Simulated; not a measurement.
# I_F in LiF (Fm-3m), charge +1, part 2 of 3

How does the lattice of LiF (Fm-3m) respond to I_F at charge +1, and which states lie at the filling edge? The model is a cell of 54 host atoms with 1 F taken out and 1 I put in.

Plane-wave PAW DFT, PBEsol and HSE06; relaxation and single points of a defect supercell at fixed charge in a uniform background.

So far: Starting point; Relaxing the atoms, PBEsol.

### Step 3. Relaxing the atoms, HSE06

Level of this step: plane-wave PAW DFT, HSE06; relaxation of all atoms of a supercell at fixed charge in a uniform background; PAW set soft_1.

A change of functional changes the forces, most of all where a carrier localises, so the structure is relaxed again under HSE06.

The sampling is now the zone centre alone.

Input file qp1_M1.hrelax/input.yaml:

```yaml
crystal:
  checkpoint: "../qp1_M1.relax_smeared.run"
  host: checkpoint
total_charge: 1
basis:
  ecutwfc: 420
  xc_grid: 2
hamiltonian:
  xc: hse06
  pseudopotentials: { kind: paw, paw: { folder: soft_1 } }
kpoints:
  mp_grid: { grid: [1, 1, 1] }
magnetization:
  spin_polarized: true
  initial_magnetization: 1
  spin_locking: { lock_magnetization: hard }
scf:
  occupations: { method: fermi_dirac, width: 0.01 }
  max_iter: 100
output:
  forces: true
  charged_corrections:
    epsilon: 2.09
    static_epsilon: 9.46
    defect_position: [0.5, 0.5, 0.5]
relax:
  f_tol: 0.03
  max_steps: 40
  escape_saddle: false
checkpoint:
  read: "../qp1_M1.relax_smeared.run"
  write: "../qp1_M1.hrelax.run"
  compress: false
  write_wavefunctions: true
  write_every: 100000
```

Launch:

```sh
$ dft run input.yaml --threads 8 --pin off --max-ram 18841MiB --backend cpu --events-out ev --progress --plain --runs-dir out
```

Numbers of over 12 decimals in the logs are rounded to 6 here.

Log:

```text
[...]
Warning: checkpoint.read: hamiltonian.xc differs: saved pbesol, current hse06; the SCF iterates under this deck's functional from the saved state
crystal.checkpoint: the structure is that of <dir>, a `relax` run, at its step 8: its result, under pbesol at a charge of 1 e; 54 atoms read, 0 with a starting moment; this deck's functional is hse06; crystal.structure_sha256 for this input is
exact exchange: scf.exx.singularity resolves to wigner_seitz, which cuts the screened interaction at the faces of the exchange supercell's Wigner-Seitz cell, so that each pair interacts once, at the shortest of its separations (the periodic images that this [...]
[...]
Crystal: 54 atoms, lattice volume = 434.138 Å³
Basis set: ecut = 420 eV, 8441 PW (Γ), exchange–correlation on 120×120×120 points (8 copies of the dense FFT grid, shifted against one another)
Bands: 194, of which v1, the nominal top of the filled ones, is band 140 counted from 1 (139 counted from 0)
Symmetry: 1 space group operations
[...]
k-points: 1
[...]
Starting moments: Σ|m| = 1 μB on 54 of 54 sites; this step starts from the density that it was given
[...]
iter 1 solved again at ethr=2.27e-4 eV; its pass at ethr=1.00e-1 eV (dr2=6.34e-1 eV) is discarded
[...]
SCF iter  11: F=-34138.347482 eV  HF=-34138.347482 eV  |F-HF|=2.81e-8  |Δ(HF+E_count)|=   1.13e-8  Δρ=2.20e-6 (↑1.94e-6 ↓2.20e-6)  dr2=3.80e-8  dr2_m=2.59e-9  M=1.000 μB ∫|m|=1.115 μB  ethr=6.72e-11  ⟨swp⟩=3.5  Hψ=812  notcnv=0
SCF 1 converged in 11 iterations: F = -34138.347482 eV  dr2 = 3.80e-8
[...]
Exchange kernel: α = 0.2500, screened, ω = 0.2079 Å⁻¹, Wigner–Seitz truncation, v(0) = 756.1773 eV·Å³, q-mesh 1×1×1, nearest image of the exchange supercell L = 8.50 Å, pair-density grid 36×36×36, without the augmentation charges, whose exchange is taken in [...]
Frozen-core exchange: fock
[...]
SCF iter   7: F=-34141.868043 eV  HF=-34141.868043 eV  |F-HF|=3.68e-7  |Δ(HF+E_count)|=   1.27e-5  Δρ=1.30e-5 (↑1.24e-5 ↓1.30e-5)  dr2=6.00e-7  dr2_m=4.64e-7  M=1.000 μB ∫|m|=1.161 μB  ethr=2.50e-8  ⟨swp⟩=4.5  Hψ=860  notcnv=0  defer=1
SCF 2 stopped early in 7 iterations: F = -34141.868043 eV  dr2 = 6.00e-7
  Residual-converged pass: ⟨swp⟩=3.0  Hψ=935  notcnv=0  max |occ|·‖R‖ = 6.6e-6 eV (tolerance 6.7e-6 eV)  dr2=6.01e-7  dr2_m=4.68e-7  dr2_onsite=1.63e-7  max |Δocc| = 0.0e0
hybrid outer 1: dexx = +7.688e-2 eV, tail = 2.53e-4 eV
SCF iter   1: F=—  HF=-34141.869687 eV  |F-HF|=—  |Δ(HF+E_count)|=         —  Δρ=2.29e-5 (↑2.14e-5 ↓2.29e-5)  dr2=2.58e-6  dr2_m=8.08e-8  M=1.000 μB ∫|m|=1.161 μB  β_m=0.30  ethr=4.54e-7  ⟨swp⟩=8.0  Hψ=925  notcnv=0
[...]
SCF iter   5: F=-34141.869690 eV  HF=-34141.869690 eV  |F-HF|=1.60e-8  |Δ(HF+E_count)|=   4.00e-8  Δρ=1.72e-6 (↑1.71e-6 ↓1.72e-6)  dr2=1.85e-8  dr2_m=1.11e-9  M=1.000 μB ∫|m|=1.161 μB  ethr=5.87e-11  ⟨swp⟩=4.0  Hψ=758  notcnv=0  defer=3
SCF 3 converged in 5 iterations: F = -34141.869690 eV  dr2 = 1.85e-8
[...]
hybrid outer 2: dexx = +1.628e-6 eV, tail = 8.52e-8 eV, Δε = 4.45e-3 eV (about 1.18e-4 eV left of the loop's levels), ΔF = 3.19e-3 eV/Å (tail 4.48e-4)
this state was not tested for a lower state beside it, because the functional holds exact exchange (a hybrid, or Hartree-Fock), whose exchange loop this test does not read (fock_operator); [...]
relax step   1: F+E_penalty+E_count = -34141.86969025 eV  Δ(F+E_penalty+E_count) = +0.000e0 eV  max|allowed force component| = 1.082e-1 eV/Å  Δτ_max = 0.0000 Å  (23 SCF iters, accepted)
[...]
relax step   2: F+E_penalty+E_count = -34141.87259260 eV  Δ(F+E_penalty+E_count) = -2.902e-3 eV  max|allowed force component| = 5.678e-2 eV/Å  Δτ_max = 0.0047 Å  (12 SCF iters, accepted)
[...]
relax step   3: F+E_penalty+E_count = -34141.87548617 eV  Δ(F+E_penalty+E_count) = -2.894e-3 eV  max|allowed force component| = 2.554e-2 eV/Å  Δτ_max = 0.0088 Å  (13 SCF iters, accepted)
hybrid SCF converged: 4 outer / 13 inner (+0 warm-up), last move |dexx| = 8.81e-10 eV, tail = 7.93e-9 eV
Magnetization: 1.0000 μB (140.0000 up, 139.0000 down)
Absolute magnetization: 1.1306 μB (∫|ρ↑−ρ↓|, with the PAW one-centre terms)
[...]
Per-site moments (μB) at R_I (Å): [(7.249297971213945e-6, 0.789702), (-0.00014454, 0.818558), (-4.842363955409212e-6, 0.793254), [... 51 left out ...]
Free energy (F): -34141.875486 eV
[...]
Internal energy: -34141.875486 eV  (E = F + TS)
E sigma→0 (E₀):  -34141.875486 eV
Fermi energy:    3.779385 (↑ 7.390117, ↓ 3.779385) eV
[...]
--- Forces (eV/Å), atoms counted from 1 ---
  atom   1  Li     0.00063867     0.00020782     0.00075386
  atom   2  F      0.00395200     0.00525086     0.00421380
  [... 9 atoms left out ...]
  atom  12  F      0.01843532     0.00092551    -0.01483958
  [... 11 atoms left out ...]
  atom  24  F      0.00071408     0.01384186    -0.01197967
  [... 3 atoms left out ...]
  atom  28  I     -0.00083497     0.00005474    -0.00197307
  atom  29  Li    -0.00187925    -0.00117454     0.01877027
  [... 3 atoms left out ...]
  atom  33  Li     0.02193698     0.01090602    -0.00137067
  [... 1 atom left out ...]
  atom  35  Li    -0.01284039    -0.02553930     0.00307948
  [... 8 atoms left out ...]
  atom  44  F     -0.02043349     0.00026689     0.01286822
  atom  45  Li     0.01268266     0.02041908    -0.00178647
  [... 1 atom left out ...]
  atom  47  Li    -0.02491781    -0.01126272     0.00684268
  [... 3 atoms left out ...]
  atom  51  Li     0.00725562     0.00983402    -0.01779105
  [... 3 atoms left out ...]
  max |Σ_I F_I| component: 1.30e-5 eV/Å
--- Charged-cell corrections in eV (Makov–Payne, q = +1.000 e, ε = 9.460) ---
[...]
E_corr1          = +0.290309  (monopole, q²α_M/2εL)
[...]
--- Band table (eV) ---
[...]
guard bands above this table: 18 of the run's 194 bands. The solve was not asked for them (output.publish_guard_bands: true or output.eigenvalues: true publishes all)
--- Relaxed structure (3 steps of the walk, 3 accepted, 0 SCFs on fresh bases) ---
  F+E_penalty+E_count = -34141.87548617 eV   max|allowed force component| = 2.554e-2 eV/Å
  atoms:
    - { symbol: Li, position: [-1.2945199571422287e-5, 9.810223652608843e-5, -0.000618] }
    - { symbol: F, position: [0.167051, 0.167654, 0.162637] }
    [... 9 atoms left out ...]
    - { symbol: F, position: [0.165042, 0.500307, 0.832774] }
    [... 11 atoms left out ...]
    - { symbol: F, position: [0.500911, 0.163620, 0.833969] }
    [... 3 atoms left out ...]
    - { symbol: I, position: [0.499420, 0.499671, 0.500365] }
    - { symbol: Li, position: [0.300394, 0.300745, 0.678732] }
    [... 3 atoms left out ...]
    - { symbol: Li, position: [0.285760, 0.696162, 0.316495] }
    [... 1 atom left out ...]
    - { symbol: Li, position: [0.305558, 0.713861, 0.683374] }
    [... 8 atoms left out ...]
    - { symbol: F, position: [0.834272, 0.500209, 0.166091] }
    - { symbol: Li, position: [0.694676, 0.286522, 0.315449] }
    [... 1 atom left out ...]
    - { symbol: Li, position: [0.714168, 0.302004, 0.682414] }
    [... 3 atoms left out ...]
    - { symbol: Li, position: [0.698019, 0.700175, 0.315132] }
    [... 3 atoms left out ...]
```

Run time: 2 min. Hardware: 8 threads of Arm Neoverse V1, shared host; peak memory 1.4 GiB.

Step by step:

| step | energy less that of the first step (eV) | largest force component (eV/Å) |
| --- | --- | --- |
| 1 | 0.0000 | 0.1082 |
| 2 | -0.0029 | 0.0568 |
| 3 | -0.0058 | 0.0255 |

The atoms that moved most (Å):

| atom | dx | dy | dz | length |
| --- | --- | --- | --- | --- |
| Li35 | 0.008 | -0.011 | 0.001 | 0.013 |
| Li47 | -0.010 | 0.008 | 0.002 | 0.013 |
| Li45 | -0.009 | 0.009 | 0.000 | 0.013 |
| Li33 | 0.009 | -0.008 | 0.000 | 0.012 |
| Li7 | 0.005 | -0.001 | 0.006 | 0.008 |
| Li37 | 0.001 | -0.004 | -0.007 | 0.008 |
| Li21 | -0.003 | -0.006 | 0.005 | 0.008 |
| Li41 | 0.003 | 0.006 | -0.005 | 0.008 |

The largest force component ends at 0.0255 eV/Å, within the tolerance of 0.03 eV/Å. The energy fell by 0.01 eV.

Neighbours of I28 at the end:

| atom | distance (Å) |
| --- | --- |
| Li47 | 2.389 |
| Li35 | 2.391 |
| Li33 | 2.393 |
| Li45 | 2.396 |
| Li29 | 2.398 |
| Li51 | 2.402 |
| F12 | 2.834 |
| F44 | 2.844 |
| F24 | 2.846 |
| F32 | 2.854 |
| F30 | 2.866 |
| F26 | 2.872 |

### Step 4. Single point on the relaxed structure

This run also reports how far each state near the gap is spread, and the spin density at the nuclei.

Input file qp1_M1.hyb/input.yaml:

```yaml
crystal:
  checkpoint: "../qp1_M1.hrelax.run"
  host: checkpoint
total_charge: 1
basis:
  ecutwfc: 420
  xc_grid: 2
hamiltonian:
  xc: hse06
  pseudopotentials: { kind: paw, paw: { folder: soft_1 } }
kpoints:
  mp_grid: { grid: [1, 1, 1] }
magnetization:
  spin_polarized: true
  initial_magnetization: 1
  spin_locking: { lock_magnetization: hard }
scf:
  occupations: { method: fermi_dirac, width: 0.01 }
  max_iter: 100
output:
  forces: true
  charged_corrections:
    epsilon: 2.09
    static_epsilon: 9.46
    defect_position: [0.5, 0.5, 0.5]
  eigenvalues: true
  eigenstates: { localisation: true }
  populations: true
  efg: {}
  write_density: true
  write_potential: true
  volumetric_format: npy
checkpoint:
  read: "../qp1_M1.hrelax.run"
  write: "../qp1_M1.hyb.run"
  compress: false
  write_wavefunctions: false
  write_every: 100000
```

Log:

```text
[...]
I: output.efg is read without spin–orbit coupling, which moves field gradients at and beside such atoms by some per cent and up to a factor of two; PAW files take it under magnetization.noncollinear and magnetization.spin_orbit
[...]
Crystal: 54 atoms, lattice volume = 434.138 Å³
Basis set: ecut = 420 eV, 8441 PW (Γ), exchange–correlation on 120×120×120 points (8 copies of the dense FFT grid, shifted against one another)
Bands: 194, of which v1, the nominal top of the filled ones, is band 140 counted from 1 (139 counted from 0)
Symmetry: 1 space group operations
[...]
k-points: 1
[...]
Stability of the state it starts from, as read at its close in the collinear treatment: not read, because the functional holds exact exchange (a hybrid, or Hartree-Fock), whose exchange loop this test does not read (fock_operator); its run was given moments
[...]
E_corr1          = +1.314032  (monopole, q²α_M/2εL)
  F Makov-Payne    = n/a  (the rows are of the electrons' constant alone; dft place-levels tells what screens the charge)
[...]
--- Band table (eV) ---
[...]
--- Löwdin populations: 54 sites ---
  site symbol       q [e]    m [muB]
     0     Li      2.2074    -0.0001
     1      F      7.7397    -0.0000
  [... 9 atoms left out ...]
    11      F      7.7147     0.0459
  [... 11 atoms left out ...]
    23      F      7.7180     0.0408
  [... 3 atoms left out ...]
    27      I     16.8136     0.7618
    28     Li      2.2278     0.0023
  [... 3 atoms left out ...]
    32     Li      2.2294     0.0008
  [... 1 atom left out ...]
    34     Li      2.2290     0.0013
  [... 8 atoms left out ...]
    43      F      7.7153     0.0447
    44     Li      2.2289     0.0014
  [... 1 atom left out ...]
    46     Li      2.2296     0.0008
  [... 3 atoms left out ...]
    50     Li      2.2279     0.0025
  [... 3 atoms left out ...]
  spilling = 0.004778 (of n_electrons = 279.000000)
[key lines of the parts left out:]
Magnetization: 1.0000 μB (140.0000 up, 139.0000 down)
Free energy (F): -34141.875486 eV
Fermi energy:    3.779385 (↑ 7.390119, ↓ 3.779385) eV
```

It took 34 s on 8 threads; peak memory 1.3 GiB.

In the SCF lines HF is the Harris–Foulkes energy and dr2 the Hartree energy of the density residual, in eV; the loop may stop once dr2 is under the threshold and the program's other checks hold. Hψ counts applications of the Hamiltonian.

States next to the filling edge at the first k-point, on the run's own zero (eigenstates.tsv). The participation number counts the atoms that a state is spread over, of 54; bands count from 0.

```csv
spin,band,energy (eV),occupation,participation,largest share on,share
down,133,0.125,1.00,15.5,F4,0.10
down,134,0.135,1.00,24.8,F4,0.07
down,135,0.168,1.00,24.0,F36,0.07
down,136,0.176,1.00,24.1,F2,0.07
down,137,2.915,1.00,3.7,I28,0.50
down,138,2.960,1.00,3.7,I28,0.50
down,139,4.599,0.00,3.2,I28,0.54
down,140,12.091,0.00,52.6,Li7,0.02
down,141,12.861,0.00,31.5,I28,0.08
down,142,12.870,0.00,33.9,I28,0.08
down,143,12.917,0.00,38.9,I28,0.06
up,134,0.108,1.00,23.1,F52,0.07
up,135,0.153,1.00,20.7,F4,0.09
up,136,0.162,1.00,19.5,F4,0.10
up,137,2.332,1.00,3.9,I28,0.48
up,138,2.646,1.00,3.8,I28,0.49
up,139,2.697,1.00,3.8,I28,0.49
up,140,12.083,0.00,52.5,Li7,0.02
up,141,12.740,0.00,33.2,I28,0.09
up,142,12.802,0.00,31.6,I28,0.09
up,143,12.817,0.00,31.7,I28,0.09
up,144,13.496,0.00,43.2,Li43,0.04
```

Under HSE06 at the zone centre alone, the highest filled state is spin down, spread over 4 of 54 atoms, and the lowest empty one, 1.64 eV above it, is spin down, spread over 3 of 54 atoms.

Löwdin populations of the atoms near the centre, and their excess over far atoms of the same element, which can also hold differences between inequivalent host sites (the log counts sites from 0):

```csv
atom,distance from the centre (Å),electrons,excess
I28,0.01,16.814,-
Li47,2.39,2.230,0.024
Li35,2.39,2.229,0.023
Li33,2.39,2.229,0.024
Li45,2.40,2.229,0.023
Li51,2.40,2.228,0.022
Li29,2.40,2.228,0.022
F12,2.84,7.715,-0.026
```

The largest moments in the atoms' spheres: I28 0.35, F12 0.05, F44 0.05, F24 0.05, F32 0.04, F30 0.04 μB.

Contact couplings A = (2/3) μ0 ge μB gN μN ρs / (2S h), for each element's most abundant magnetic isotope:

```
atom  isotope  distance from the centre (Å)  contact spin density (e/Å³)  A (MHz)
 F12      19F                          2.84                        0.252    157.3
 F44      19F                          2.84                        0.243    151.7
 F24      19F                          2.85                        0.221    137.8
 F32      19F                          2.85                        0.215    133.9
 F30      19F                          2.86                        0.172    107.2
 F26      19F                          2.87                        0.169    105.7
 I28     127I                          0.01                       -0.666    -88.8
 F16      19F                          2.93                      -0.0176    -11.0
 F40      19F                          2.93                      -0.0174    -10.9
 F22      19F                          2.94                      -0.0173    -10.8
```

Spin density in the ac plane at fractional y = 0.500, through the centre, with atoms of F and I within 0.45 Å of it.

Values in e/Å³, 13 rows by 16 columns, each cell a mean:
```
 0.00  0.01  0.00  0.00  0.00  0.00  0.00  0.01  0.00  0.00  0.00  0.00  0.00  0.00  0.00  0.00
 0.00  0.03  0.08  0.01  0.00  0.00  0.00  0.03  0.06  0.00  0.00  0.00  0.00  0.00  0.00  0.00
 0.00  0.00  0.04  0.13  0.01  0.00  0.00  0.04  0.08  0.00  0.00  0.00  0.00  0.00  0.00  0.00
 0.00  0.00  0.00  0.01  0.00  0.02  0.03  0.02  0.00  0.00  0.00  0.00  0.00  0.00  0.00  0.00
 0.00  0.00  0.00  0.00  0.01  0.06  0.14  0.14  0.06  0.01  0.00  0.00  0.00  0.00  0.00  0.00
 0.00  0.00  0.00  0.00  0.00  0.03  0.08  0.18  0.08  0.01  0.00  0.00  0.00  0.00  0.00  0.00
 0.00  0.00  0.00  0.00  0.00  0.00 -0.01  0.02  0.10  0.00  0.00  0.00  0.00  0.00  0.00  0.00
 0.00  0.00  0.00  0.00  0.00  0.00  0.01  0.05  0.17  0.15  0.07  0.01  0.00  0.00  0.00  0.00
 0.00  0.00  0.00  0.00  0.00  0.00  0.00  0.02  0.07  0.12  0.07  0.01  0.00  0.00  0.00  0.00
 0.00  0.00  0.00  0.00  0.00  0.00  0.00  0.01  0.01  0.01  0.01  0.00  0.02  0.01  0.00  0.00
 0.00  0.00  0.00  0.00  0.00  0.00  0.00  0.05  0.09  0.00  0.00  0.00  0.07  0.11  0.02  0.00
 0.00  0.00  0.00  0.00  0.00  0.00  0.00  0.02  0.04  0.00  0.00  0.00  0.00  0.02  0.05  0.01
 0.00  0.00  0.00  0.00  0.00  0.00  0.00  0.00  0.00  0.00  0.00  0.00  0.00  0.00  0.00  0.00
```
Columns run along a (8.5 Å), rows up along c (8.5 Å). Atoms in or near the plane, at fractional coordinates: F at (0.17, 0.16), F at (0.15, 0.50), F at (0.17, 0.83), F at (0.50, 0.16), I at (0.50, 0.50), F at (0.50, 0.84), F at (0.83, 0.17), F at (0.84, 0.50), F at (0.83, 0.84).

Electrostatic potential energy in the ac plane at fractional y = 0.500, through the centre, with atoms of F and I within 0.45 Å of it. With pseudopotentials it is smooth inside the atoms' cores, unlike the true potential.

Ten even steps from '0' (-38 eV) to '9' (9 eV), each cell a mean:
```
999999999999999999999999
997789999976899999768999
994138999941279999412799
994003999950028999500389
998201799983016999820179
999854899998648999985489
999999999999999999999999
999999999888999999999999
999999998645799999999999
997799997300269999878999
983149997225316999612699
993005998427842799710179
996102899724751699940059
999744999962110589995369
999999999997423689999999
999999999999877899999999
999999999999999999999999
998799999987999999878999
994138999941389999413799
995003899940039999500289
998201799982017999830169
999844799997438999985479
999999999999999999999999
999999999999999999999999
```
Columns run along a (8.5 Å; values clipped at the 3rd and 97th percentile), rows up along c (8.5 Å). Atoms in or near the plane, at fractional coordinates: F at (0.17, 0.16), F at (0.15, 0.50), F at (0.17, 0.83), F at (0.50, 0.16), I at (0.50, 0.50), F at (0.50, 0.84), F at (0.83, 0.17), F at (0.84, 0.50), F at (0.83, 0.84).

[end of part 2 of 3]

[Logs are printed without paths, hosts, clocks, repeated set-up lines and the standing remarks that a program may print on its own settings, such as how far it seeks lower states.]

[Hosts, paths, dates, database ids (printed as entryN), source tags and the programs' standing remarks are cut or masked in the printed files.]

[A defect's name tells the site on which it was built; relaxed atoms can leave that site.]

[For some hosts the program warned that the k-mesh of the response run may be too coarse for force constants and the static dielectric constant; such warnings are not shown here.]
